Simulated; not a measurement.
# How many bands does the GW gap of ZrTiO4 (P2_12_12) need?

How do accuracy and time trade against each other in G0W0 on ZrTiO4 (P2_12_12)?

Method: G0W0 on LDA, plane waves, PAW; PAW set soft_1.

## (1) The structure

It takes space group P2_12_12 (No. 18, orthorhombic). Conventional cell: a = 4.743 Å, b = 5.104 Å, c = 5.651 Å, α = 90.00°, β = 90.00°, γ = 90.00°. Nearest to Zr lie 6 O at 2.03 to 2.21 Å. Nearest to Ti lie 6 O at 1.90 to 2.06 Å. Nearest to O lie 2 Ti at 1.90 to 2.02 Å and 1 Zr at 2.21 Å. Nearest to O lie 2 Zr at 2.03 to 2.06 Å and 1 Ti at 2.06 Å. Farther neighbours and most contacts between anions are not listed.

The cell and positions are those that the Materials Project relaxed with its own functionals (PBE, PBE+U or r2SCAN), kept fixed.

## (2) 123 empty bands, screening to 54 eV

G0W0 replaces the xc potential by the self-energy, built once from these orbitals. Only a window of levels is corrected, while the sums run over the empty bands that the input names. This step takes PAW set soft_1 files.

File input.yaml:

```yaml
crystal:
  lattice:
    - [4.74274337, 0.0, 0.0]
    - [0.0, 5.10380047, 0.0]
    - [0.0, 0.0, 5.65073233]
  atoms:
    - { symbol: Zr, position: [0.0, 0.5, 0.42203222] }
    - { symbol: Zr, position: [0.5, 0.0, 0.57796778] }
    - { symbol: Ti, position: [0.0, 0.0, 0.07107427] }
    - { symbol: Ti, position: [0.5, 0.5, 0.92892573] }
    - { symbol: O, position: [0.73671485, 0.17688986, 0.87517424] }
    - { symbol: O, position: [0.76328515, 0.67688986, 0.12482576] }
    - { symbol: O, position: [0.23671485, 0.32311014, 0.12482576] }
    - { symbol: O, position: [0.26328515, 0.82311014, 0.87517424] }
    - { symbol: O, position: [0.28320287, 0.33981253, 0.64871139] }
    - { symbol: O, position: [0.21679713, 0.83981253, 0.35128861] }
    - { symbol: O, position: [0.78320287, 0.16018747, 0.35128861] }
    - { symbol: O, position: [0.71679713, 0.66018747, 0.64871139] }
kpoints:
  mp_grid: { grid: [4, 4, 4] }
hamiltonian:
  xc: lda
  pseudopotentials: { kind: paw, paw: { folder: soft_1 }, xc_functional: pbe }
scf:
  occupations: { method: fixed }
gw:
  n_empty_bands: 123
  ecut_chi: 54
  qp_bands: [v4, c4]
  qp_kpoints: band_edges
  screening: { model: contour_deformation }
```

On the command line:

```sh
> dft run input.yaml --threads 3 --pin off --max-ram 92160MiB --backend cuda --events-out ev --progress --plain --runs-dir out --devices 1 --max-vram 13GiB
```

Numbers of over 12 decimals in the logs are rounded to 6 here.

What it wrote:

```text
GPUs: using 1 of 1 available (devices: 1).
Engine: dft, x86_64-unknown-linux-gnu
Pseudopotentials: kind: paw
Pseudopotential: Zr, paw, valence charge 12, recommended cutoff 420 eV (normal), soft_1/Zr.paw
Pseudopotential: Ti, paw, valence charge 12, recommended cutoff 420 eV (normal), soft_1/Ti.paw
Pseudopotential: O, paw, valence charge 6, recommended cutoff 420 eV (normal), soft_1/O.paw
Functional definition: SPW92
  exchange = slater_x
  correlation = pw_c
device memory: the entry about to start is reckoned to put 2.6 GiB on a device that reports 36.8 GiB free (of which the cap on the GPU budget leaves the run 13.0 GiB)
GPU FFT provider: cuFFT
GPU libraries: cuBLAS 13.8.2, cuFFT 12.4.0, cuSOLVER 12.3.4
Crystal: 12 atoms, lattice volume = 136.782 Å³
Basis set: ecut = 420 eV, 2673 PW (Γ)
Bands: 60, of which v1, the nominal top of the filled ones, is band 48 counted from 1 (47 counted from 0)
Symmetry: 4 space group operations
Space group: P21212 (ITA 18), of the structure as read, at distance tolerance 5.2e-5 Å
k-points: 27 of 64 (time reversal used)
Non-local potential: Zr, projectors of the file, l = 0: 3, l = 1: 2, l = 2: 2, l = 3: 1
Non-local potential: Ti, projectors of the file, l = 0: 3, l = 1: 2, l = 2: 3, l = 3: 1
Non-local potential: O, projectors of the file, l = 0: 2, l = 1: 2, l = 2: 1
PAW form: soft (Blöchl's): semilocal exchange-correlation on the pseudo side does not see the compensation charge
PAW frozen core: Zr, regenerated for the run's functional, and the local potential with it (the file was generated under x = pbe(κ = 0.804, μ = 0.219515), c = pbe(β = 0.066725))
PAW frozen core: Ti, regenerated for the run's functional, and the local potential with it (the file was generated under x = pbe(κ = 0.804, μ = 0.219515), c = pbe(β = 0.066725))
PAW frozen core: O, regenerated for the run's functional, and the local potential with it (the file was generated under x = pbe(κ = 0.804, μ = 0.219515), c = pbe(β = 0.066725))
PAW one-centre angular grid: Zr, 590 points (default); XC on 64 Gauss nodes
PAW one-centre angular grid: Ti, 590 points (default); XC on 64 Gauss nodes
PAW one-centre angular grid: O, 110 points (default); XC on 64 Gauss nodes
Initial density: superposition of atomic densities (chi_scale 0.1, normalization cell, long waves kept (reshape's long-wave potential 0.06 eV rms))
Initial wavefunctions: pseudopotential atomic-orbital guess
GPU buffer pool allocated for 46080 grid points (all kernels)
GPU transforms: local potential and band sums: pruned to the plane-wave sphere, on 32×36×40
Functional: x = slater, c = lda
SCF iter   1: F=—  HF=-17517.800698 eV  |F-HF|=—  |Δ(HF+E_count)|=         —  Δρ=5.66e-2  dr2=4.52e0  ethr=3.10e-3  ⟨swp⟩=4.0  Hψ=4837  notcnv=0  defer=117
preconditioner: auto → Resta (q_TF=auto, 2.572 Å⁻¹)  ε∞=5.2  [insulator: Δε(μ)=2.920 eV  Ē_g=13.426 eV  n_scr=34 (ndim 8)  ℏωp=27.7 eV  f_vac=0.000  ε∞_Penn≈5.2]
SCF iter   2: F=—  HF=-17517.181975 eV  |F-HF|=—  |Δ(HF+E_count)|=   6.19e-1  Δρ=3.26e-2  dr2=1.16e0  ethr=3.10e-3  ⟨swp⟩=2.4  Hψ=2775  notcnv=0  defer=162
SCF iter   3: F=—  HF=-17517.017235 eV  |F-HF|=—  |Δ(HF+E_count)|=   1.65e-1  Δρ=1.96e-2  dr2=6.08e-1  ethr=1.20e-3  ⟨swp⟩=2.0  Hψ=2268  notcnv=0  defer=162
SCF iter   4: F=—  HF=-17516.911932 eV  |F-HF|=—  |Δ(HF+E_count)|=   1.05e-1  Δρ=6.77e-3  dr2=6.38e-2  ethr=6.33e-4  ⟨swp⟩=2.0  Hψ=2652  notcnv=0  defer=175
SCF iter   5: F=—  HF=-17516.904259 eV  |F-HF|=—  |Δ(HF+E_count)|=   7.67e-3  Δρ=2.62e-3  dr2=7.74e-3  ethr=6.64e-5  ⟨swp⟩=2.0  Hψ=2149  notcnv=0  defer=270
SCF iter   6: F=—  HF=-17516.904457 eV  |F-HF|=—  |Δ(HF+E_count)|=   1.98e-4  Δρ=6.14e-4  dr2=5.85e-4  ethr=8.07e-6  ⟨swp⟩=2.3  Hψ=2249  notcnv=0  defer=270
SCF iter   7: F=—  HF=-17516.904542 eV  |F-HF|=—  |Δ(HF+E_count)|=   8.51e-5  Δρ=1.91e-4  dr2=5.46e-5  ethr=6.09e-7  ⟨swp⟩=2.0  Hψ=2101  notcnv=0  defer=270
SCF iter   8: F=—  HF=-17516.904553 eV  |F-HF|=—  |Δ(HF+E_count)|=   1.10e-5  Δρ=3.78e-5  dr2=1.85e-6  ethr=5.69e-8  ⟨swp⟩=2.3  Hψ=2251  notcnv=0  defer=162
SCF iter   9: F=—  HF=-17516.904554 eV  |F-HF|=—  |Δ(HF+E_count)|=   5.81e-7  Δρ=8.67e-6  dr2=1.03e-7  ethr=1.92e-9  ⟨swp⟩=2.1  Hψ=2111  notcnv=0  defer=162
SCF iter  10: F=-17516.904554 eV  HF=-17516.904554 eV  |F-HF|=1.36e-9  |Δ(HF+E_count)|=   4.72e-9  Δρ=1.77e-6  dr2=3.29e-9  ethr=1.04e-10  ⟨swp⟩=9.9  Hψ=5245  notcnv=0
SCF 1 converged in 10 iterations: F = -17516.904554 eV  dr2 = 3.29e-9
  greatest PAW one-centre occupation: 0.998 electrons in one spin orbital (limit 2), on the Ti atom at site 3 (counted from 0), in its partial waves of l = 0
device memory: the entry about to start is reckoned to put 2.4 GiB (of the 2.8 GiB reckoned in all, the device holds 0.3 GiB already) on a device that reports 36.5 GiB free (of which the cap on the GPU budget leaves the run 12.7 GiB)
NSCF: frozen V_eff on 27 k-points, pencils in batches of 32, up to order 240
the band table was solved once the SCF had ended and its energy, with any forces and stress, was formed, with the checks that follow a solve (5928 applications of the Hamiltonian). They found nothing against the state; the energy, forces and stress were not computed again (output.eigenvalues in the input reference)
[...]
`?` marks the rows in doubt; gw_qp.tsv's column doubts and the gw_qp event give each row's grounds
    ik  band        ε_KS         Σx   Σc(E_QP)       V_xc       Z   E_QP_lin       E_QP  E_QP is
     0    45      8.1685   -25.7043     4.6469   -21.2348  0.7396     8.3453     8.3458  root
     0    46      8.3061   -25.5390     4.9175   -20.6769  0.7359     8.3615     8.3616  root
     0    47      8.5738   -25.7151     4.9982   -20.7618  0.7403     8.6187     8.6187  root
     0    48      8.6254   -25.5599     4.7862   -20.9341  0.7311     8.7854     8.7858  root
     0    49     11.2992   -13.4207    -6.7150   -22.2361  0.7256    13.5225    13.3996  root ?
     0    50     11.6146   -13.7522    -6.6601   -22.4488  0.7197    13.7832    13.6512  root ?
     0    51     11.6784   -13.6582    -6.2485   -21.9220  0.7304    13.8043    13.6938  root ?
     0    52     12.1844   -14.4622    -6.7700   -23.2302  0.7064    14.3380    14.1824  root ?
     1    45      7.9477   -25.6664     4.7401   -21.0568  0.7395     8.0779     8.0781  root
     1    46      8.1289   -25.2950     4.8400   -20.5235  0.7355     8.1974     8.1975  root
     1    47      8.5455   -25.6306     4.9375   -20.7486  0.7385     8.6010     8.6010  root
     1    48      8.5693   -25.6092     4.8728   -20.8662  0.7312     8.6988     8.6991  root
     1    49     11.3331   -13.4722    -6.7028   -22.2685  0.7250    13.5500    13.4266  root ?
     1    50     11.6961   -14.0007    -6.6311   -22.6571  0.7172    13.8576    13.7214  root ?
     1    51     11.7923   -13.9411    -6.2895   -22.2546  0.7269    13.9339    13.8163  root ?
     1    52     12.2293   -14.5640    -6.7368   -23.2867  0.7047    14.3724    14.2152  root ?
     2    45      7.7154   -26.1568     5.0906   -21.1005  0.7384     7.7497     7.7498  root
     2    46      7.7757   -25.2382     4.8973   -20.4583  0.7265     7.8929     7.8932  root
     2    47      8.4794   -25.4949     4.8950   -20.7173  0.7297     8.5966     8.5968  root
     2    48      8.5725   -25.7144     4.8931   -20.8959  0.7390     8.6470     8.6471  root
     2    49     11.3752   -13.5383    -6.7087   -22.3359  0.7238    13.5892    13.4641  root ?
     2    50     11.8185   -14.3833    -6.6212   -23.0141  0.7124    13.9741    13.8281  root ?
     2    51     11.9629   -14.3789    -6.2989   -22.6957  0.7214    14.1013    13.9808  root ?
     2    52     12.1297   -13.5802    -6.4909   -22.0763  0.7217    14.2609    14.1348  root ?
     3    45      8.0267   -25.3397     4.6241   -20.8755  0.7361     8.1862     8.1866  root
     3    46      8.4389   -25.4167     4.9273   -20.5740  0.7319     8.5235     8.5237  root
     3    47      8.4811   -25.7582     4.9159   -20.9306  0.7366     8.5693     8.5695  root
     3    48      8.5003   -25.5296     4.7754   -20.8834  0.7363     8.6291     8.6294  root
     3    49     11.3840   -13.6678    -6.5650   -22.2964  0.7248    13.5676    13.4476  root ?
     3    50     11.5297   -13.5348    -6.6439   -22.2144  0.7219    13.6906    13.5654  root ?
     3    51     11.9054   -13.8759    -6.2797   -22.1552  0.7252    14.0202    13.9050  root ?
     3    52     12.1614   -14.2934    -6.5992   -22.9138  0.7134    14.3263    14.1825  root ?
     4    45      8.0403   -25.4472     4.9372   -20.5746  0.7327     8.1048     8.1049  root
     4    46      8.1688   -25.3896     4.8719   -20.6128  0.7312     8.2638     8.2640  root
     4    47      8.4273   -25.4939     4.8558   -20.7280  0.7363     8.5170     8.5172  root
     4    48      8.5227   -25.7173     4.9317   -20.8798  0.7347     8.6167     8.6169  root
     4    49     11.3878   -13.6622    -6.5587   -22.2844  0.7251    13.5713    13.4513  root ?
     4    50     11.6004   -13.7706    -6.6373   -22.4392  0.7193    13.7608    13.6317  root ?
     4    51     11.9422   -13.9443    -6.2423   -22.1869  0.7258    14.0583    13.9425  root ?
     4    52     12.2315   -14.4242    -6.6489   -23.0872  0.7093    14.3939    14.2456  root ?
     5    45      7.7206   -24.7265     4.9232   -19.8158  0.7274     7.7331     7.7331  root
     5    46      8.1151   -25.6712     4.8294   -20.9526  0.7361     8.2257     8.2259  root
     5    47      8.4117   -25.5394     4.8950   -20.7526  0.7316     8.5197     8.5199  root
     5    48      8.4224   -25.5437     4.9527   -20.6398  0.7368     8.4713     8.4713  root
     5    49     11.4212   -13.7860    -6.5078   -22.3493  0.7244    13.5967    13.4768  root ?
     5    50     11.6371   -13.8965    -6.5815   -22.5029  0.7194    13.7909    13.6620  root ?
     5    51     12.0987   -14.3088    -6.4140   -22.7280  0.7176    14.2348    14.1039  root ?
     5    52     12.1415   -13.9051    -6.2538   -22.1347  0.7227    14.2394    14.1172  root ?
[...]
25    45      8.0692   -25.5214     4.8858   -20.7103  0.7342     8.1438     8.1440  root
    25    46      8.0692   -25.5214     4.8858   -20.7103  0.7342     8.1438     8.1440  root
    25    47      8.1170   -25.4135     4.9705   -20.5097  0.7310     8.1835     8.1836  root
    25    48      8.1170   -25.4135     4.9705   -20.5097  0.7310     8.1835     8.1836  root
    25    49     11.7972   -13.6977    -6.8005   -22.5225  0.7167    13.9650    13.8215  root ?
    25    50     11.7972   -13.6977    -6.8005   -22.5225  0.7167    13.9650    13.8215  root ?
    25    51     11.8654   -13.7682    -6.4888   -22.2851  0.7226    14.0159    13.8934  root ?
    25    52     11.8654   -13.7682    -6.4888   -22.2851  0.7226    14.0159    13.8934  root ?
    26    45      7.8840   -25.3810     4.8773   -20.5806  0.7314     7.9609     7.9610  root
    26    46      7.8840   -25.3810     4.8773   -20.5806  0.7314     7.9609     7.9610  root
    26    47      7.9130   -25.1034     4.9533   -20.2091  0.7275     7.9720     7.9721  root
    26    48      7.9130   -25.1034     4.9533   -20.2091  0.7275     7.9720     7.9721  root
    26    49     11.7871   -13.7504    -6.7603   -22.5321  0.7169    13.9500    13.8085  root ?
    26    50     11.7871   -13.7504    -6.7603   -22.5321  0.7169    13.9500    13.8085  root ?
    26    51     11.8280   -13.7145    -6.4871   -22.2189  0.7225    13.9745    13.8453  root ?
    26    52     11.8280   -13.7145    -6.4871   -22.2189  0.7225    13.9745    13.8453  root ?
[key lines of the parts left out:]
SCF converged after 10 iterations
Free energy (F): -17516.904554 eV
Fermi energy:    8.625369 eV
```

The job ended after 30 s (1 × NVIDIA H100 80GB HBM3 (shared by 6 runs) with 3 threads of AMD EPYC 7R13 (Zen 3), shared host; peak memory 1.4 GiB).

In the SCF lines HF is the Harris–Foulkes energy and dr2 the Hartree energy of the density residual, in eV; the loop may stop once dr2 is under the threshold and the program's other checks hold. Hψ counts applications of the Hamiltonian.

This step gave:

* bands summed: 171
* RPA ε∞ on this mesh (eigenvalues): 5.777, 6.448, 6.573
* plane waves in the screening matrix: 121
* q-points in the mesh: 64
* G0W0 gap on the mesh: 4.614 eV
* k of the valence top: 0, 0, 0
* k of the conduction bottom: 0, 0, 0
* starting gap on the mesh: 2.674 eV
* Z at the valence top: 0.7311
* Z at the conduction bottom: 0.7256
* least direct G0W0 gap on the computed points: 4.614 eV

The gap on the mesh goes from 2.67 eV to 4.61 eV, a correction of +1.94 eV. The program marks an edge row as in doubt. Between the two edge states, bare exchange in place of the xc potential would open the gap by 13.44 eV, and correlation takes back 11.50 eV.

## (3) 348 empty bands, screening to 108 eV

Another rung: the empty bands reach about as high as the screening cutoff, so the two stay in balance.

Edit input.yaml of step 2 so:

```diff
@@ -26,4 +26,4 @@
 gw:
-  n_empty_bands: 123
-  ecut_chi: 54
+  n_empty_bands: 348
+  ecut_chi: 108
   qp_bands: [v4, c4]
```

What it wrote:

```text
GPUs: using 1 of 1 available (devices: 1).
[...]
GPU FFT provider: cuFFT
GPU libraries: cuBLAS 13.8.2, cuFFT 12.4.0, cuSOLVER 12.3.4
Crystal: 12 atoms, lattice volume = 136.782 Å³
Basis set: ecut = 420 eV, 2673 PW (Γ)
Bands: 60, of which v1, the nominal top of the filled ones, is band 48 counted from 1 (47 counted from 0)
Symmetry: 4 space group operations
[...]
k-points: 27 of 64 (time reversal used)
[...]
GPU buffer pool allocated for 46080 grid points (all kernels)
[...]
SCF iter   1: F=—  HF=-17517.800698 eV  |F-HF|=—  |Δ(HF+E_count)|=         —  Δρ=5.66e-2  dr2=4.52e0  ethr=3.10e-3  ⟨swp⟩=4.0  Hψ=4837  notcnv=0  defer=117
[...]
SCF iter  10: F=-17516.904554 eV  HF=-17516.904554 eV  |F-HF|=1.36e-9  |Δ(HF+E_count)|=   4.72e-9  Δρ=1.77e-6  dr2=3.29e-9  ethr=1.04e-10  ⟨swp⟩=9.9  Hψ=5245  notcnv=0
SCF 1 converged in 10 iterations: F = -17516.904554 eV  dr2 = 3.29e-9
[...]
NSCF: frozen V_eff on 27 k-points, pencils in batches of 32, up to order 240
[...]
NSCF: frozen V_eff on 27 k-points
G₀W₀ screening: q 1/27
[... further progress lines ...]
SCF converged after 10 iterations
Free energy (F): -17516.904554 eV
[...]
Internal energy: -17516.904554 eV  (E = F + TS)
E sigma→0 (E₀):  -17516.904554 eV
Fermi energy:    8.625369 eV
[...]
--- Band table (eV; the first three rows and the last of 27) ---
  k-point 0: bands = [... 44 lower, 8.1685, 8.3061, 8.5738, 8.6254, 11.2992, 11.6146, 11.6784, 12.1844, ... 8 higher]
  k-point 1: bands = [... 44 lower, 7.9477, 8.1289, 8.5455, 8.5693, 11.3331, 11.6961, 11.7923, 12.2293, ... 8 higher]
  k-point 2: bands = [... 44 lower, 7.7154, 7.7757, 8.4794, 8.5725, 11.3752, 11.8185, 11.9629, 12.1297, ... 8 higher]
  k-point 26: bands = [... 44 lower, 7.8840, 7.8840, 7.9130, 7.9130, 11.7871, 11.7871, 11.8280, 11.8280, ... 8 higher]
[...]
0    45      8.1685   -25.7043     4.3617   -21.2348  0.7321     8.0605     8.0608  root
     0    46      8.3061   -25.5390     4.6718   -20.6769  0.7279     8.1152     8.1158  root
     0    47      8.5738   -25.7151     4.7499   -20.7618  0.7318     8.3697     8.3704  root
     0    48      8.6254   -25.5599     4.5374   -20.9341  0.7223     8.5369     8.5371  root
     0    49     11.2992   -13.4207    -7.1695   -22.2361  0.7191    13.0123    12.9450  root
     0    50     11.6146   -13.7522    -7.0939   -22.4488  0.7130    13.2890    13.2174  root
     0    51     11.6784   -13.6582    -6.6799   -21.9220  0.7240    13.3233    13.2623  root
     0    52     12.1844   -14.4622    -7.1874   -23.2302  0.6989    13.8480    13.7651  root
[...]
26    49     11.7871   -13.7504    -7.1859   -22.5321  0.7101    13.4585    13.3829  root
    26    50     11.7871   -13.7504    -7.1859   -22.5321  0.7101    13.4585    13.3829  root
    26    51     11.8280   -13.7145    -6.9182   -22.2189  0.7160    13.4828    13.4142  root
    26    52     11.8280   -13.7145    -6.9182   -22.2189  0.7160    13.4828    13.4142  root
```

It took 52 s on 1 × NVIDIA H100 80GB HBM3 (shared by 6 runs) with 3 threads; peak memory 2.2 GiB; 86 s of CPU time.

This step gave:

| Quantity | Value |
| --- | --- |
| bands summed | 396 |
| RPA ε∞ on this mesh (eigenvalues) | 5.701, 6.355, 6.497 |
| plane waves in the screening matrix | 353 |
| q-points in the mesh | 64 |
| G0W0 gap on the mesh | 4.408 eV |
| k of the valence top | 0, 0, 0 |
| k of the conduction bottom | 0, 0, 0 |
| starting gap on the mesh | 2.674 eV |
| Z at the valence top | 0.7223 |
| Z at the conduction bottom | 0.7191 |
| least direct G0W0 gap on the computed points | 4.408 eV |

Against the run with 4×4×4 mesh, 123 empty bands, screening to 54 eV, PAW set soft_1 files, the gap moves by −0.21 eV.

## (4) 750 empty bands, screening to 180 eV

Edit input.yaml of step 3 so:

```diff
@@ -26,4 +26,4 @@
 gw:
-  n_empty_bands: 348
-  ecut_chi: 108
+  n_empty_bands: 750
+  ecut_chi: 180.0
   qp_bands: [v4, c4]
```

What it wrote:

```text
GPUs: using 1 of 1 available (devices: 1).
[...]
GPU FFT provider: cuFFT
GPU libraries: cuBLAS 13.8.2, cuFFT 12.4.0, cuSOLVER 12.3.4
Crystal: 12 atoms, lattice volume = 136.782 Å³
Basis set: ecut = 420 eV, 2673 PW (Γ)
Bands: 60, of which v1, the nominal top of the filled ones, is band 48 counted from 1 (47 counted from 0)
Symmetry: 4 space group operations
[...]
k-points: 27 of 64 (time reversal used)
[...]
0    52     12.1844   -14.4622    -7.4103   -23.2302  0.6946    13.6004    13.5421  root
[...]
26    49     11.7871   -13.7504    -7.4004   -22.5321  0.7062    13.2220    13.1684  root
    26    50     11.7871   -13.7504    -7.4004   -22.5321  0.7062    13.2220    13.1684  root
    26    51     11.8280   -13.7145    -7.1360   -22.2189  0.7124    13.2448    13.1964  root
    26    52     11.8280   -13.7145    -7.1360   -22.2189  0.7124    13.2448    13.1964  root
[key lines of the parts left out:]
SCF converged after 10 iterations
Free energy (F): -17516.904554 eV
Fermi energy:    8.625369 eV
```

It took 2.8 min on 1 × NVIDIA H100 80GB HBM3 (shared by 6 runs) with 3 threads; peak memory 4.5 GiB; 4.5 min of CPU time.

This step gave:

| Quantity | Value |
| --- | --- |
| bands summed | 798 |
| RPA ε∞ on this mesh (eigenvalues) | 5.678, 6.317, 6.453 |
| plane waves in the screening matrix | 761 |
| G0W0 gap on the mesh | 4.426 eV |
| k of the valence top | 0, 0, 0 |
| k of the conduction bottom | 0, 0, 0 |
| starting gap on the mesh | 2.674 eV |
| least direct G0W0 gap on the computed points | 4.426 eV |

Against the run with 4×4×4 mesh, 348 empty bands, screening to 108 eV, PAW set soft_1 files, the gap moves by +0.018 eV.

(Continued in part 2 of 2.)

[Paths, hosts, dates, memory and timing lines, banners, echoed tables and standing remarks are left out of the program output.]

[Logs are printed without paths, hosts, clocks, repeated set-up lines and the standing remarks that a program may print on its own settings, such as how far it seeks lower states.]

[Runs of the session that timed out or met a known fault of the program may be left out.]

[Cells called generated may have been cut or substituted from an entry of the Crystallography Open Database or the Materials Project.]

[Hosts, paths, dates, database ids (printed as entryN), source tags and the programs' standing remarks are cut or masked in the printed files.]
